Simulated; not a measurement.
## Cu3N: what the settings do to the optical spectrum

Aim: to see which settings the spectrum of Cu3N depends on, and what each costs. The cell comes from an older database entry, whose edges can differ from later determinations, mostly by under a per cent.

Method: DFT, PBE, plane-wave PAW, default files, scalar-relativistic, independent-particle optical response without local fields.

Most raw output is cut from this account.

The database entry behind the starting cell differs from later determinations by our own check (0.1 to 0.3 % short, probably kX units), so it need not match the best structure at ambient conditions.

**1. Set-up**

Symmetry: Pm-3m, No. 221, cubic system. The conventional cell has a = 3.807 Å, b = 3.807 Å, c = 3.807 Å, α = 90.00°, β = 90.00°, γ = 90.00°. Nearest to Cu lie 2 N at 1.90 Å. N has 6 Cu at 1.90 Å nearest. Farther neighbours and most contacts between anions are not listed.

Structure file:

```cif
data_structure
_symmetry_space_group_name_H-M 'P 1'
_symmetry_Int_Tables_number 1
_cell_length_a 3.8070
_cell_length_b 3.8070
_cell_length_c 3.8070
_cell_angle_alpha 90.000
_cell_angle_beta 90.000
_cell_angle_gamma 90.000
_cell_volume 55.18
loop_
_atom_site_label
_atom_site_type_symbol
_atom_site_fract_x
_atom_site_fract_y
_atom_site_fract_z
_atom_site_occupancy
Cu1 Cu 0.00000 0.00000 0.50000 1
Cu2 Cu 0.00000 0.50000 0.00000 1
Cu3 Cu 0.50000 0.00000 0.00000 1
N4 N 0.00000 0.00000 0.00000 1
```

**2. Spectrum**

The spectrum is a sum over vertical transitions between filled and empty bands at the fixed density, so many empty bands are needed.

File input.yaml:

```yaml
crystal:
  lattice:
    - [3.807, 0.0, 0.0]
    - [0.0, 3.807, 0.0]
    - [0.0, 0.0, 3.807]
  atoms:
    - { symbol: Cu, position: [0.0, 0.0, 0.5] }
    - { symbol: Cu, position: [0.0, 0.5, 0.0] }
    - { symbol: Cu, position: [0.5, 0.0, 0.0] }
    - { symbol: "N", position: [0.0, 0.0, 0.0] }
kpoints:
  mp_grid: { grid: [6, 6, 6] }
scf:
  occupations: { method: gaussian, width: 0.02 }
hamiltonian:
  xc: pbe
  pseudopotentials: { kind: paw }
output:
  optics:
    e_range: [0, 22]
    de: 0.05
    sigma: 0.2
    nscf_kmesh: { grid: [8, 8, 8] }
    bands: { spectra_wanted_up_to: 22 }
```

Command:

```console
> dft run input.yaml --threads 4 --pin off --max-ram 8192MiB --backend cpu --events-out ev --progress --plain --runs-dir out
```

Run time: 20 s. Hardware: 4 threads of Intel Xeon Platinum 8488C (Sapphire Rapids), shared host; peak memory 1.1 GiB.

Read-outs, printed or worked out from the files:

| Property | Result |
| --- | --- |
| electronic dielectric constant ε∞, mean over x, y and z (by symmetry where fewer were run) | 14.73 |
| absorption onset, first axis (α over 10⁴ cm⁻¹, or the direct gap if that lies higher) | 0.6945 eV |
| main peak of Im epsilon, first axis | 1.463 eV |
| centre of weight of the strongest loss peak in the window | 15.69 eV |
| photocurrent from vertical transitions in a film 500 nm thick on a perfect mirror (two passes), AM1.5G, no front reflection, all carriers collected | 60.03 mA/cm² |
| least direct gap on the mesh | 0.6945 eV |
| bands summed | 67 |
| spectra valid up to | 34.95 eV |
| program's estimate of the k-sum error in Im epsilon | 0.09 % |
| electrons in the f-sum | 19.76 |

The Im ε, any direction has structure finer than the step of the table below, so its rows give means over 1 eV, whole bins alone (the curve runs from 0 to 22 eV). Peaks (eV: height): 1.4: 16.5, 3.2: 10.2.

Im ε, any direction against photon energy; means over each step:

```csv
photon energy (eV),"Im ε, any direction"
1,7.40
2,11.1
3,8.62
4,6.64
5,4.77
6,5.03
7,3.93
8,3.15
9,3.59
10,2.90
11,1.80
12,1.67
13,1.60
14,1.21
15,0.971
16,0.654
17,0.530
18,0.596
19,0.673
20,0.775
21,0.855
```

**3. Sum at the mesh points, 8×8×8**

How good is the plain sum over mesh points?

Changes to input.yaml since step 2:

```diff
@@ -23,2 +23,3 @@
     nscf_kmesh: { grid: [8, 8, 8] }
+    kdotp_interpolation: "off"
     bands: { spectra_wanted_up_to: 22 }
```

Wall time 6.3 s (4 threads); peak memory 0.52 GiB; 20 s of CPU time.

This step gave:

| Property | Result |
| --- | --- |
| electronic dielectric constant ε∞, mean over x, y and z (by symmetry where fewer were run) | 18.56 |
| centre of weight of the strongest loss peak in the window | 15.82 eV |
| spectra valid up to | 35.46 eV |
| electrons in the f-sum | 19.84 |

The sum runs over mesh points 0.21 Å⁻¹ apart with no interpolation, so peaks are partly noise of the mesh and static values carry its error.

The Im ε has structure finer than the step of the table below, so its rows give means over 0.5 eV, whole bins alone (the curve runs from 0 to 22 eV). Peaks (eV: height): base run 1.45: 16.5, 3.25: 10.2; sum at the mesh points, 8×8×8 1.30: 29.7, 2.50: 14.9, 3.60: 11.9.

The runs together. The Im ε by photon energy; means over each step:

```csv
photon energy (eV),base run,"sum at the mesh points, 8×8×8"
0.5,0.536,3.19
1.0,6.64,14.2
1.5,15.1,17.0
2.0,10.7,6.42
2.5,7.87,12.2
3.0,8.61,5.07
3.5,8.74,10.9
4.0,6.69,6.08
4.5,5.11,4.66
5.0,4.74,5.20
5.5,5.00,4.67
6.0,5.00,5.20
6.5,4.71,4.48
7.0,3.85,4.20
7.5,3.42,3.15
8.0,3.04,3.10
8.5,3.46,3.40
9.0,3.60,3.74
9.5,3.32,3.25
10.0,2.82,2.80
10.5,2.56,2.61
11.0,1.68,1.67
11.5,1.53,1.46
12.0,1.64,1.63
12.5,1.86,1.95
13.0,1.57,1.53
13.5,1.31,1.34
14.0,1.19,1.18
14.5,1.13,1.08
15.0,0.969,0.972
15.5,0.855,0.885
16.0,0.642,0.661
16.5,0.497,0.490
17.0,0.519,0.478
17.5,0.591,0.589
18.0,0.571,0.623
18.5,0.671,0.653
19.0,0.655,0.640
19.5,0.717,0.692
20.0,0.775,0.760
20.5,0.826,0.930
21.0,0.852,0.825
21.5,0.892,0.842
```

ε∞ goes from 14.7 to 18.6, the least direct gap stays at 0.694 eV and the centre of weight of the strongest loss peak goes from 15.7 to 15.8 eV, in 31 % of the base run's time.

**4. Norm-conserving files**

Against step 2, at the same geometry, the potentials and the cutoff change.

Another family of potentials for the same physics.

This step: DFT, PBE, plane waves, norm-conserving files, scalar-relativistic, independent-particle optical response without local fields.

Changes to input.yaml since step 3:

```diff
@@ -16,3 +16,3 @@
   xc: pbe
-  pseudopotentials: { kind: paw }
+  pseudopotentials: { kind: nc }
 output:
@@ -23,3 +23,2 @@
     nscf_kmesh: { grid: [8, 8, 8] }
-    kdotp_interpolation: "off"
     bands: { spectra_wanted_up_to: 22 }
```

The cutoff isn't typed and follows the default for these files.

It took 34 s on 4 threads; peak memory 1.5 GiB; 2.2 min of CPU time.

Read-outs, printed or worked out from the files:

```
electronic dielectric constant ε∞, mean over x, y and z (by symmetry where fewer were run)                                                          : 14.73
absorption onset, first axis (α over 10⁴ cm⁻¹, or the direct gap if that lies higher)                                                               : 0.7026 eV
main peak of Im epsilon, first axis                                                                                                                 : 1.462 eV
centre of weight of the strongest loss peak in the window                                                                                           : 15.63 eV
photocurrent from vertical transitions in a film 500 nm thick on a perfect mirror (two passes), AM1.5G, no front reflection, all carriers collected : 59.73 mA/cm²
least direct gap on the mesh                                                                                                                        : 0.7026 eV
bands summed                                                                                                                                        : 68
spectra valid up to                                                                                                                                 : 36.06 eV
program's estimate of the k-sum error in Im epsilon                                                                                                 : 0.1 %
electrons in the f-sum                                                                                                                              : 19.59
```

The Im ε has structure finer than the step of the table below, so its rows give means over 0.5 eV, whole bins alone (the curve runs from 0 to 22 eV). Peaks (eV: height): base run 1.45: 16.5, 3.25: 10.2; norm-conserving files 1.45: 16.5, 3.25: 10.3.

The runs together. Table of Im ε by photon energy; means over each step:

```csv
photon energy (eV),base run,norm-conserving files
0.5,0.536,0.516
1.0,6.64,6.58
1.5,15.1,15.1
2.0,10.7,10.7
2.5,7.87,7.91
3.0,8.61,8.83
3.5,8.74,8.56
4.0,6.69,6.67
4.5,5.11,5.14
5.0,4.74,4.82
5.5,5.00,4.97
6.0,5.00,5.00
6.5,4.71,4.68
7.0,3.85,3.87
7.5,3.42,3.44
8.0,3.04,3.01
8.5,3.46,3.44
9.0,3.60,3.58
9.5,3.32,3.34
10.0,2.82,2.82
10.5,2.56,2.56
11.0,1.68,1.68
11.5,1.53,1.53
12.0,1.64,1.65
12.5,1.86,1.86
13.0,1.57,1.59
13.5,1.31,1.32
14.0,1.19,1.19
14.5,1.13,1.14
15.0,0.969,0.974
15.5,0.855,0.864
16.0,0.642,0.658
16.5,0.497,0.505
17.0,0.519,0.528
17.5,0.591,0.602
18.0,0.571,0.582
18.5,0.671,0.683
19.0,0.655,0.668
19.5,0.717,0.730
20.0,0.775,0.785
20.5,0.826,0.838
21.0,0.852,0.876
21.5,0.892,0.898
```

ε∞ stays at 14.7, the least direct gap goes from 0.694 to 0.703 eV, the onset goes from 0.694 to 0.703 eV and the main peak stays at 1.46 eV, at 1.7 times the base run's time.

**5. All-electron LAPW**

An all-electron basis checks the pseudopotential approximation; it sums at mesh points, without interpolation.

This step: DFT, PBE, all-electron LAPW, scalar-relativistic, independent-particle optical response without local fields.

Changes to input.yaml since step 4:

```diff
@@ -16,3 +16,3 @@
   xc: pbe
-  pseudopotentials: { kind: nc }
+  pseudopotentials: { kind: all_electron, lapw: {} }
 output:
```

It took 22 s on 4 threads; peak memory 0.88 GiB.

This step gave:

| Item | Value |
| --- | --- |
| electronic dielectric constant ε∞, mean over x, y and z (by symmetry where fewer were run) | 18.71 |
| centre of weight of the strongest loss peak in the window | 16.11 eV |
| least direct gap on the mesh | 0.6855 eV |
| bands summed | 82 |
| spectra valid up to | 44.62 eV |
| electrons in the f-sum | 22.42 |

The sum runs over mesh points 0.21 Å⁻¹ apart with no interpolation, so peaks are partly noise of the mesh and static values carry its error.

The Im ε has structure finer than the step of the table below, so its rows give means over 0.5 eV, whole bins alone (the curve runs from 0 to 22 eV). Peaks (eV: height): base run 1.45: 16.5, 3.25: 10.2; all-electron LAPW 1.25: 30.1, 2.50: 14.9, 3.60: 11.9.

The runs together. Im ε against photon energy; means over each step:

```csv
photon energy (eV),base run,all-electron LAPW
0.5,0.536,3.43
1.0,6.64,14.6
1.5,15.1,16.9
2.0,10.7,6.47
2.5,7.87,12.1
3.0,8.61,5.07
3.5,8.74,10.9
4.0,6.69,6.06
4.5,5.11,4.68
5.0,4.74,5.17
5.5,5.00,4.69
6.0,5.00,5.19
6.5,4.71,4.49
7.0,3.85,4.18
7.5,3.42,3.14
8.0,3.04,3.10
8.5,3.46,3.42
9.0,3.60,3.73
9.5,3.32,3.25
10.0,2.82,2.80
10.5,2.56,2.61
11.0,1.68,1.67
11.5,1.53,1.45
12.0,1.64,1.63
12.5,1.86,1.96
13.0,1.57,1.53
13.5,1.31,1.34
14.0,1.19,1.19
14.5,1.13,1.08
15.0,0.969,0.974
15.5,0.855,0.884
16.0,0.642,0.668
16.5,0.497,0.488
17.0,0.519,0.475
17.5,0.591,0.587
18.0,0.571,0.624
18.5,0.671,0.648
19.0,0.655,0.640
19.5,0.717,0.691
20.0,0.775,0.748
20.5,0.826,0.934
21.0,0.852,0.829
21.5,0.892,0.843
```

ε∞ goes from 14.7 to 18.7, the least direct gap goes from 0.694 to 0.685 eV and the centre of weight of the strongest loss peak goes from 15.7 to 16.1 eV, at about the same cost. This run lacks the estimate for the higher bands; the summed bands alone gave 14.6 in the other. Part of this change is the error of a sum at mesh points without interpolation, not the method.

**6. The ladder**

Times are for 4 threads of Intel Xeon Platinum 8488C (Sapphire Rapids), shared host. The series side by side:

```csv
no.,run,"electronic dielectric constant ε∞, mean over x, y and z (by symmetry where fewer were run)",centre of weight of the strongest loss peak in the window (eV),least direct gap on the mesh (eV),time,memory (GiB)
1,spectrum,14.73,15.69,0.6945,20 s,1.1
2,"sum at the mesh points, 8×8×8 (k not converged)",18.56,15.82,0.6945,6.3 s,0.52
3,norm-conserving files,14.73,15.63,0.7026,34 s,1.5
4,all-electron LAPW (k not converged),18.71,16.11,0.6855,22 s,0.88
```

**7. What came out**

```
electronic dielectric constant ε∞, mean over x, y and z (by symmetry where fewer were run) (independent particles)                                  : 14.7
absorption onset, first axis (α over 10⁴ cm⁻¹, or the direct gap if that lies higher)                                                               : 0.694 eV
main peak of Im epsilon, first axis                                                                                                                 : 1.46 eV
centre of weight of the strongest loss peak in the window, first axis                                                                               : 15.7 eV
photocurrent from vertical transitions in a film 500 nm thick on a perfect mirror (two passes), AM1.5G, no front reflection, all carriers collected : 60.0 mA/cm²
```

**Reading.** ε∞ moves most in “all-electron LAPW, against the summed bands alone” (+28 %, partly through the sum over k) and “sum at the mesh points, 8×8×8” (+26 %). It changes by under 1 % in “norm-conserving files”. Absorption passes 10⁴ cm⁻¹ from the direct gap on, 0.69 eV, in the infrared, so it absorbs across the visible. Across the runs of step 6 the electronic dielectric constant ε∞, mean over x, y and z (by symmetry where fewer were run) runs from 14.7 (norm-conserving files) to 18.7 (all-electron LAPW (k not converged)), while the wall time spans a factor of 5.4. Excitons and phonon-assisted transitions are missing, and so are local fields; PBE gaps are as a rule too small, which pulls the onset down and ε∞ up. In the base run ε includes the program's bounded estimate of what the bands above those summed add.

[Logs are printed without paths, hosts, clocks, repeated set-up lines and the standing remarks that a program may print on its own settings, such as how far it seeks lower states.]

[Hosts, paths, dates, database ids (printed as entryN), source tags and the programs' standing remarks are cut or masked in the printed files.]
